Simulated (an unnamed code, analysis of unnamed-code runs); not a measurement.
# hole on Br: energy with the carrier kept on the first site against fraction of the hop, fitted and tested on a withheld row

System: hole on Br, 16 Bi and 48 Br in the cell. Cell as run: a = 14.430, b = 14.430, c = 14.083 Å, angles 99.5, 99.5, 119.9°, 64 atoms. From the study “Can an added hole hop between Br atoms in BiBr3 (C2/m)?”.

Method: energies of the points on the straight line between the two relaxed structures, PBEsol+U (Br p 8.0 eV); PAW set soft_1 (analysis of the unnamed code runs 0.2.0). Settings shared by all rows: cutoff 420 eV, 1×1×1 k-mesh, smearing width 0.01 eV. The cell carries charge +1 in a uniform background. The top lies between computed points: the barrier is read where straight lines through the two branches cross, near a fraction of 0.52. A straight line need not be the lowest path, so the true barrier at this U can be lower, or higher if the ends can still break their symmetry. What this leaves open: gap and trapping depend on the U chosen (Br p 8.0 eV); spin–orbit coupling, which can matter with heavy atoms, is left out.

Atoms on the straight line between the two relaxed structures; the second site's minimum lies at 0.035 eV.

The table, with one value held back:

```
fraction of the hop  energy with the carrier kept on the first site (eV)
                  0                                               0.0000
              0.125                                               0.0368
               0.25                                               0.1415
              0.375                                               0.3068
                0.5                                                    ?
              0.625                                               0.8069
```

**Question.** Choose a law, fit it, and give the withheld energy with the carrier kept on the first site (fraction of the hop = 0.5).

**Law.** A carrier kept on its first site sees a nearly harmonic surface as the atoms move towards the structure of the second site, so its energy rises as λ x² from the minimum, with a cubic term for anharmonicity. In symbols, E = c2 x² + c3 x³, with energy with the carrier kept on the first site in eV.

**Fit.** Least squares on 4 rows gives c2 = 2.37048 and c3 = -0.488142.

```
fraction of the hop  computed      fit  computed − fit
              0.125    0.0368  0.03609         0.00071
               0.25    0.1415  0.14053         0.00097
              0.375    0.3068  0.30761        -0.00081
              0.625    0.8069  0.80679         0.00011
```

Carried on to x = 1 the fit gives c2 + c3 = 1.88 eV, an estimate of the reorganisation energy beyond the rows computed; at x = 1/2 it gives 0.532 eV.

**Prediction.** At fraction of the hop = 0.5 the law predicts 0.53160 eV. The computed value is 0.5288 eV, 0.00280 below the prediction (0.5 % of it). The row lies between fitted rows, so this is an interpolation. The miss is 3.9 times the rms residual of the fit, 0.00073.

Measured cost of this study's runs, whether or not they are used above (unnamed code, BiBr3, 64 atoms, k-mesh 1×1×1, cutoff 420 eV), all on 8 threads of Arm Neoverse V2, shared host:

| run | level | charge | runs | wall time |
| --- | --- | --- | --- | --- |
| relaxation of atoms | PBEsol+U | 0 | 1 | 43 s |
| relaxation of atoms | PBEsol+U, spin-polarised | +1 | 2 | 3.1 to 3.9 min each |
| SCF, from a saved state | PBEsol+U, spin-polarised | +1 | 10 | 31 to 60 s each |
| SCF | PBEsol+U, spin-polarised | +1 | 1 | 71 s |

Each time is that of one step. Some steps read the files of earlier runs, which need not all be listed here.

[Logs are printed without paths, hosts, clocks, repeated set-up lines and the standing remarks that a program may print on its own settings, such as how far it seeks lower states.]

[Hosts, paths, dates, database ids (printed as entryN), source tags and the programs' standing remarks are cut or masked in the printed files.]
